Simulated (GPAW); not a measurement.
# RbO (Immm): G0W0 on several meshes in GPAW

Aim: the GW shift of RbO (Immm) against the k mesh.

Program: GPAW 26.7.0. Level of theory: LDA and many-body steps on it, plane waves. Results are calculated unless marked as measured.

The database entry behind the starting cell has ideal inner coordinates that were not refined, so it need not match the best structure at ambient conditions.

### 1. Starting point

The structure is orthorhombic, space group Immm (No. 71). Conventional cell: a = 4.201 Å, b = 5.983 Å, c = 7.075 Å, α = 90.00°, β = 90.00°, γ = 90.00°. Rb has 6 O at 2.85 to 2.86 Å nearest. Nearest to O lie 1 O at 1.50 Å and 6 Rb at 2.85 to 2.86 Å. Farther neighbours and most contacts between anions are not listed.

Structure file:

```cif
data_structure
_symmetry_space_group_name_H-M 'Immm'
_symmetry_Int_Tables_number 71
_cell_length_a 4.2010
_cell_length_b 5.9830
_cell_length_c 7.0750
_cell_angle_alpha 90.000
_cell_angle_beta 90.000
_cell_angle_gamma 90.000
_cell_volume 177.83
loop_
_atom_site_label
_atom_site_type_symbol
_atom_site_symmetry_multiplicity
_atom_site_Wyckoff_symbol
_atom_site_fract_x
_atom_site_fract_y
_atom_site_fract_z
_atom_site_occupancy
Rb1 Rb 4 i 0.00000 0.00000 0.75000 1
O1 O 4 g 0.50000 0.12500 0.50000 1
```

The cell and positions come from the Crystallography Open Database and are kept as given unless a step says otherwise.

### 2. Empty states on the mesh, 4×4×4 mesh, 154 bands

This step: GPAW 26.7.0; DFT, LDA, plane waves, PAW.

The sums over transitions need many empty states on a uniform mesh; this step solves for them.

Contents of run.py:

```python
import json
import numpy as np
from gpaw.mpi import world
from gpaw import GPAW

calc = GPAW('gs.gpw').fixed_density(kpts={'size': (4, 4, 4), 'gamma': True},
    nbands=179,
    convergence={'bands': 154},
    txt='nscf.txt')
calc.write('full.gpw', mode='all')
res = {}
kpts = calc.get_ibz_k_points()
res['kpts'] = kpts
res['eigenvalues'] = [calc.get_eigenvalues(kpt=k) for k in range(len(kpts))]
res['n_electrons'] = calc.get_number_of_electrons()

if world.rank == 0:
    with open('result.json', 'w') as f:
        json.dump(res, f, default=lambda x: x.tolist())
```

Started as:

```console
$ mpirun -n 4 gpaw python run.py
```

Numbers of over 12 decimals in the logs are rounded to 6 here.

The program printed:

```text
Diagonalizing LCAO Hamiltonian
Converting LCAO to pw mode
convergence criteria:
- Maximum integral of absolute [eigenst]ate change: 4e-08 eV^2 / valence electron
maximum number of iterations: 100

SCF iterations
|iter     |     time |      energy | eigst |  dens |
|iter:   1|  |             | +4.32 |       |
|iter:   2|  |             | +3.10 |       |
|iter:   3|  |             | +1.97 |       |
[...]
|iter:  12|  |             | -6.38 |       |
|iter:  13|  |             | -6.99 |       |
|iter:  14|  |             | -7.55c|       |
SCF steps: 14
  __  _  _
 | _ |_)|_||  |
 |__||  | ||/\| - 26.7.0

Input parameters:
  mode=PW(ecut=600.0),
  convergence={'bands': 154},
  gpts=array([30, 30, 30]),
  kpts=MonkhorstPack(size=(4, 4, 4), gamma=True),
  maxiter=100,
  nbands=179,
  occupations=Occupations(name='fermi-dirac', width=0.001, fixmagmom=False),
  parallel={},
  xc=XC(name='LDA')
# Writing to full.gpw (mode='all')
  [... matrices ...]

timing:  # [seconds]
  Total: 0.055  # ━━━━━━━━━━━━━━━━━━━━━━━━━━━━━━━━━━━━━━━━━━━━━━━━━━━━━━━━━━━
```

Run time: 74 s. Hardware: 4 MPI ranks of Arm Neoverse V2, shared host; peak memory 1 GiB.

Numbers from this step:

```
gap                                                           : 1.615 eV
k of the valence top                                          : 0, 0, 0
k of the conduction bottom                                    : 0, 0, 0
least direct gap                                              : 1.615 eV
k points computed                                             : 18
lowest point of the top converged band, above the valence top : 70.7610 eV
```

On this mesh the gap is 1.615 eV.

### 3. 4×4×4

G0W0 replaces the xc potential by the self-energy, built once from these orbitals. Only a window of levels is corrected, while the sums run over the empty bands that the input names.

This step: G0W0 on LDA, plane waves, PAW.

Contents of run.py:

```python
import json
import numpy as np
from gpaw.mpi import world
from gpaw.response.g0w0 import G0W0

gw = G0W0('full.gpw',
    filename='gw',
    kpts=[0],
    bands=(13, 17),
    ecut=48,
    nbands=67,
    integrate_gamma='WS',
    ppa=True)
gw.calculate()
res = {mode: {k: v for k, v in r.items() if k != 'sigma_eskwn'}
       for mode, r in gw.all_results.items()}

if world.rank == 0:
    with open('result.json', 'w') as f:
        json.dump(res, f, default=lambda x: x.tolist())
```

Started as:

```console
$ mpirun -n 4 gpaw python run.py
```

The program printed:

```text
Using integrator: PointIntegrator
FrequencyGridDescriptor(from 0.000+0.000j to 0.000+27.211j eV, 2 points)
Nonperiodic BCs:  [False False False]
Using integrator: PointIntegrator
FrequencyGridDescriptor(from 0.000+0.000j to 0.000+27.211j eV, 2 points)
Nonperiodic BCs:  [False False False]
  ___  _ _ _
 |   || | | |
 | | || | | |
 |__ ||_____|
 |___|

BZ k-points: Symmetries present (total): 8

  [... matrices ...]
64 k-points: 4 x 4 x 4 Monkhorst-Pack grid + [1/8,1/8,1/8]
18 k-points in the irreducible part of the Brillouin zone
       k-points in crystal coordinates                weights
   0:     0.00000000    0.00000000    0.00000000          1/64
   1:     0.25000000   -0.25000000   -0.25000000          2/64
   2:     0.25000000   -0.25000000    0.00000000          4/64
   3:     0.25000000   -0.25000000    0.25000000          2/64
   4:     0.25000000    0.00000000   -0.25000000          4/64
   5:     0.25000000    0.00000000    0.00000000          4/64
   6:     0.25000000    0.25000000   -0.25000000          2/64
   7:     0.25000000    0.25000000    0.25000000          2/64
   8:     0.50000000    0.00000000    0.00000000          2/64
   9:     0.50000000    0.00000000    0.25000000          8/64
          ...
  17:     0.50000000    0.50000000    0.50000000          1/64

Distributing spins, k-points and bands (1 x 1 x 4) over 4 processes
Number of blocks: 1

Quasi particle states:
k-points (IBZ indices): [0]
Band range: (13, 17)
  [... matrices ...]
Computational parameters:
Plane wave cut-off: 48 eV
Number of bands: 67
Coulomb cutoff: None
Broadening: 0.1 eV

fxc modes: GW
Kernel: RPA
Using Godby-Needs plasmon-pole approximation:
  Fitting energy: i*E0, E0 = 1.000 Hartree
Summing all q:

Calculating screened Coulomb potential
No Coulomb truncation
FrequencyGridDescriptor(from 0.000+0.000j to 0.000+27.211j eV, 2 points)
Removing empty qpoint cache files...

Calculating chi0 body with:
    Ground state adapter containing:
    Number of spins: 1
    Number of kpoints: 64
    Number of irreducible kpoints: 18
    Number of completely occupied states: 15
    Number of partially occupied states: 15
    Occupied states memory: 6.179810 M / cpu

    Linear response parametrization:
    q_c: [0.0, 0.0, 0.0]
    Number of frequency points: 2
    Planewave cutoff: 48.0
    Number of bands: 67
    Number of planewaves: 67
    Broadening (eta): 1e-06
    comm.size: 4
    kncomm.size: 4
    blockcomm.size: 1

    Memory estimate of potentially large arrays:
        chi0_wGG: 0.136993 M / cpu
Integrating chi0 body.

Symmetries of q_c:
    Direct symmetries (Uq -> q): 8
    Indirect symmetries (TUq -> q): 0
In total 8 allowed symmetries.

  [... matrices ...]
18 groups of equivalent kpoints. 71.875% reduction.

Integral kind: response function
Integrating chi0 head and wings.

Symmetries of q_c:
    Direct symmetries (Uq -> q): 8
    Indirect symmetries (TUq -> q): 0
In total 8 allowed symmetries.

  [... matrices ...]
18 groups of equivalent kpoints. 71.875% reduction.

Integral kind: response function wings

Calculating chi0 body with:
    Ground state adapter containing:
    Number of spins: 1
    Number of kpoints: 64
    Number of irreducible kpoints: 18
    Number of completely occupied states: 15
    Number of partially occupied states: 15
    Occupied states memory: 6.179810 M / cpu

    Linear response parametrization:
[... the further q-points ...]

Results:
f:      Occupation numbers
eps:     KS-eigenvalues [eV]
vxc:     KS vxc [eV]
exx:     Exact exchange [eV]
sigma:   Self-energies [eV]
dsigma:  Self-energy derivatives
Z:       Renormalization factors
qp:      QP-energies [eV]

k-point 0 (0): (0.000, 0.000, 0.000)                GW
band       f     eps     vxc     exx   sigma  dsigma       Z      qp
                                                                   GW
  13   1.000   3.183 -19.063 -24.327   4.269  -0.262   0.792   2.394
  14   1.000   3.718 -20.820 -26.324   4.585  -0.264   0.791   2.991
  15   0.000   5.333  -9.215  -4.859  -2.962  -0.150   0.870   6.545
  16   0.000   6.691 -14.801  -9.000  -3.279  -0.198   0.834   8.795
```

Wall time 57 s (4 MPI ranks); peak memory 1.4 GiB; 3.8 min of CPU time.

This step gave:

| Item | Value |
| --- | --- |
| G0W0 gap on the points computed | 3.554 eV |
| least direct G0W0 gap on the computed points | 3.554 eV |
| Z at the valence top | 0.7914 |
| Z at the conduction bottom | 0.8695 |
| starting gap on the mesh | 1.615 eV |
| k of the valence top | 0, 0, 0 |
| k of the conduction bottom | 0, 0, 0 |

The gap on the mesh goes from 1.61 eV to 3.55 eV, a correction of +1.94 eV.

### 4. Empty states on the mesh, 2×2×2 mesh, 77 bands

This step: DFT, LDA, plane waves, PAW.

Contents of run.py:

```python
import json
import numpy as np
from gpaw.mpi import world
from gpaw import GPAW

calc = GPAW('gs.gpw').fixed_density(kpts={'size': (2, 2, 2), 'gamma': True},
    nbands=89,
    convergence={'bands': 77},
    txt='nscf.txt')
calc.write('full.gpw', mode='all')
res = {}
kpts = calc.get_ibz_k_points()
res['kpts'] = kpts
res['eigenvalues'] = [calc.get_eigenvalues(kpt=k) for k in range(len(kpts))]
res['n_electrons'] = calc.get_number_of_electrons()

if world.rank == 0:
    with open('result.json', 'w') as f:
        json.dump(res, f, default=lambda x: x.tolist())
```

Started as:

```console
$ mpirun -n 4 gpaw python run.py
```

The program printed:

```text
Diagonalizing LCAO Hamiltonian
Converting LCAO to pw mode
convergence criteria:
- Maximum integral of absolute [eigenst]ate change: 4e-08 eV^2 / valence electron
maximum number of iterations: 100

SCF iterations
|iter     |     time |      energy | eigst |  dens |
|iter:   1|  |             | +3.91 |       |
|iter:   2|  |             | +2.62 |       |
|iter:   3|  |             | +1.50 |       |
[...]
|iter:  12|  |             | -6.69 |       |
|iter:  13|  |             | -7.01 |       |
|iter:  14|  |             | -7.66c|       |
SCF steps: 14
  __  _  _
 | _ |_)|_||  |
 |__||  | ||/\| - 26.7.0

Input parameters:
  mode=PW(ecut=600.0),
  convergence={'bands': 77},
  gpts=array([30, 30, 30]),
  kpts=MonkhorstPack(size=(2, 2, 2), gamma=True),
  maxiter=100,
  nbands=89,
  occupations=Occupations(name='fermi-dirac', width=0.001, fixmagmom=False),
  parallel={},
  xc=XC(name='LDA')
# Writing to full.gpw (mode='all')
  [... matrices ...]

timing:  # [seconds]
  Total: 0.036  # ━━━━━━━━━━━━━━━━━━━━━━━━━━━━━━━━━━━━━━━━━━━━━━━━━━━━━━━━━━━
```

Run time: 12 s. Hardware: 4 MPI ranks; peak memory 0.75 GiB.

Numbers from this step:

- gap: 1.615 eV
- k of the valence top: 0, 0, 0
- k of the conduction bottom: 0, 0, 0
- least direct gap: 1.615 eV
- k points computed: 5
- lowest point of the top converged band, above the valence top: 40.23 eV

On this mesh the gap is 1.615 eV.

### 5. 2×2×2

This step: G0W0 on LDA, plane waves, PAW.

Contents of run.py:

```python
import json
import numpy as np
from gpaw.mpi import world
from gpaw.response.g0w0 import G0W0

gw = G0W0('full.gpw',
    filename='gw',
    kpts=[0],
    bands=(13, 17),
    ecut=48,
    nbands=67,
    integrate_gamma='WS',
    ppa=True)
gw.calculate()
res = {mode: {k: v for k, v in r.items() if k != 'sigma_eskwn'}
       for mode, r in gw.all_results.items()}

if world.rank == 0:
    with open('result.json', 'w') as f:
        json.dump(res, f, default=lambda x: x.tolist())
```

Started as:

```console
$ mpirun -n 4 gpaw python run.py
```

The program printed:

```text
Using integrator: PointIntegrator
FrequencyGridDescriptor(from 0.000+0.000j to 0.000+27.211j eV, 2 points)
Nonperiodic BCs:  [False False False]
Using integrator: PointIntegrator
FrequencyGridDescriptor(from 0.000+0.000j to 0.000+27.211j eV, 2 points)
Nonperiodic BCs:  [False False False]
  ___  _ _ _
 |   || | | |
 | | || | | |
 |__ ||_____|
 |___|

BZ k-points: Symmetries present (total): 8

  [... matrices ...]
8 k-points: 2 x 2 x 2 Monkhorst-Pack grid + [1/4,1/4,1/4]
5 k-points in the irreducible part of the Brillouin zone
       k-points in crystal coordinates                weights
   0:     0.00000000    0.00000000    0.00000000          1/8
   1:     0.50000000    0.00000000    0.00000000          2/8
   2:     0.50000000    0.00000000    0.50000000          2/8
   3:     0.50000000    0.50000000    0.00000000          2/8
   4:     0.50000000    0.50000000    0.50000000          1/8

Distributing spins, k-points and bands (1 x 1 x 4) over 4 processes
Number of blocks: 1

Quasi particle states:
k-points (IBZ indices): [0]
Band range: (13, 17)
  [... matrices ...]
Computational parameters:
Plane wave cut-off: 48 eV
Number of bands: 67
Coulomb cutoff: None
Broadening: 0.1 eV

fxc modes: GW
Kernel: RPA
Using Godby-Needs plasmon-pole approximation:
  Fitting energy: i*E0, E0 = 1.000 Hartree
Summing all q:

Calculating screened Coulomb potential
No Coulomb truncation
FrequencyGridDescriptor(from 0.000+0.000j to 0.000+27.211j eV, 2 points)
Removing empty qpoint cache files...

Calculating chi0 body with:
    Ground state adapter containing:
    Number of spins: 1
    Number of kpoints: 8
    Number of irreducible kpoints: 5
    Number of completely occupied states: 15
    Number of partially occupied states: 15
    Occupied states memory: 6.179810 M / cpu

    Linear response parametrization:
    q_c: [0.0, 0.0, 0.0]
    Number of frequency points: 2
    Planewave cutoff: 48.0
    Number of bands: 67
    Number of planewaves: 67
    Broadening (eta): 1e-06
    comm.size: 4
    kncomm.size: 4
    blockcomm.size: 1

    Memory estimate of potentially large arrays:
        chi0_wGG: 0.136993 M / cpu
Integrating chi0 body.

Symmetries of q_c:
    Direct symmetries (Uq -> q): 8
    Indirect symmetries (TUq -> q): 0
In total 8 allowed symmetries.

  [... matrices ...]
5 groups of equivalent kpoints. 37.5% reduction.

Integral kind: response function
Integrating chi0 head and wings.

Symmetries of q_c:
    Direct symmetries (Uq -> q): 8
    Indirect symmetries (TUq -> q): 0
In total 8 allowed symmetries.

  [... matrices ...]
5 groups of equivalent kpoints. 37.5% reduction.

Integral kind: response function wings

Calculating chi0 body with:
    Ground state adapter containing:
    Number of spins: 1
    Number of kpoints: 8
    Number of irreducible kpoints: 5
    Number of completely occupied states: 15
    Number of partially occupied states: 15
    Occupied states memory: 6.179810 M / cpu

    Linear response parametrization:
[... the further q-points ...]

Results:
f:      Occupation numbers
eps:     KS-eigenvalues [eV]
vxc:     KS vxc [eV]
exx:     Exact exchange [eV]
sigma:   Self-energies [eV]
dsigma:  Self-energy derivatives
Z:       Renormalization factors
qp:      QP-energies [eV]

k-point 0 (0): (0.000, 0.000, 0.000)                GW
band       f     eps     vxc     exx   sigma  dsigma       Z      qp
                                                                   GW
  13   1.000   3.183 -19.063 -24.396   4.266  -0.263   0.792   2.337
  14   1.000   3.718 -20.820 -26.362   4.551  -0.263   0.792   2.933
  15   0.000   5.333  -9.215  -4.793  -3.018  -0.152   0.868   6.551
  16   0.000   6.691 -14.801  -8.945  -3.302  -0.199   0.834   8.821
```

It took 7.1 s on 4 MPI ranks; peak memory 1 GiB; 28 s of CPU time.

Numbers from this step:

```yaml
g0w0_gap_on_the_points_computed: 3.618 eV
least_direct_g0w0_gap_on_the_computed_points: 3.618 eV
z_at_the_valence_top: 0.7917
z_at_the_conduction_bottom: 0.8680
starting_gap_on_the_mesh: 1.615 eV
k_of_the_valence_top: 0, 0, 0
k_of_the_conduction_bottom: 0, 0, 0
```

Against G0W0 in GPAW (4×4×4 mesh, 67 bands, screening to 48 eV, Godby-Needs plasmon pole), the gap moves by +0.064 eV.

### 6. Side by side

Times are wall times on 4 MPI ranks of Arm Neoverse V2, shared host, good to a factor of about two.

| run | mesh | bands | screening cutoff (eV) | DFT gap (eV) | gap on the mesh (eV) | direct (eV) | time |
| --- | --- | --- | --- | --- | --- | --- | --- |
| 4×4×4 | 4×4×4 | 67 | 48 | 1.615 | 3.554 | 3.554 | 57 s |
| 2×2×2 | 2×2×2 | 67 | 48 | 1.615 | 3.618 | 3.618 | 7.1 s |

### 7. What came out

* 4×4×4: 3.554 eV
* 2×2×2: 3.618 eV
* known limits: not at the basis limit; no spin-orbit coupling; coarse k mesh

**Reading.** 2×2×2: +0.064 eV against 4×4×4. Bands and cutoff are finite, so the gap is not at the basis limit. The miss can reach some tenths of an eV and take either sign; the mesh is an error of its own. These stock PAW sets were not made for GW. In the G0W0 runs levels were corrected at 1 k point alone, so a gap called «on the mesh» is the least over those, and an edge elsewhere would be missed. A denser mesh or path gives a starting gap of 1.52 eV: the GW mesh misses a band edge, so its gaps are not the fundamental one. The many-body steps are scalar-relativistic: spin-orbit coupling is not in them.

[Paths, hosts, dates, memory and timing lines, banners, echoed tables and standing remarks are left out of the program output.]

[Logs are printed without paths, hosts, clocks, repeated set-up lines and the standing remarks that a program may print on its own settings, such as how far it seeks lower states.]

[Runs of the session that timed out or met a known fault of the program may be left out.]

[Hosts, paths, dates, database ids (printed as entryN), source tags and the programs' standing remarks are cut or masked in the printed files.]
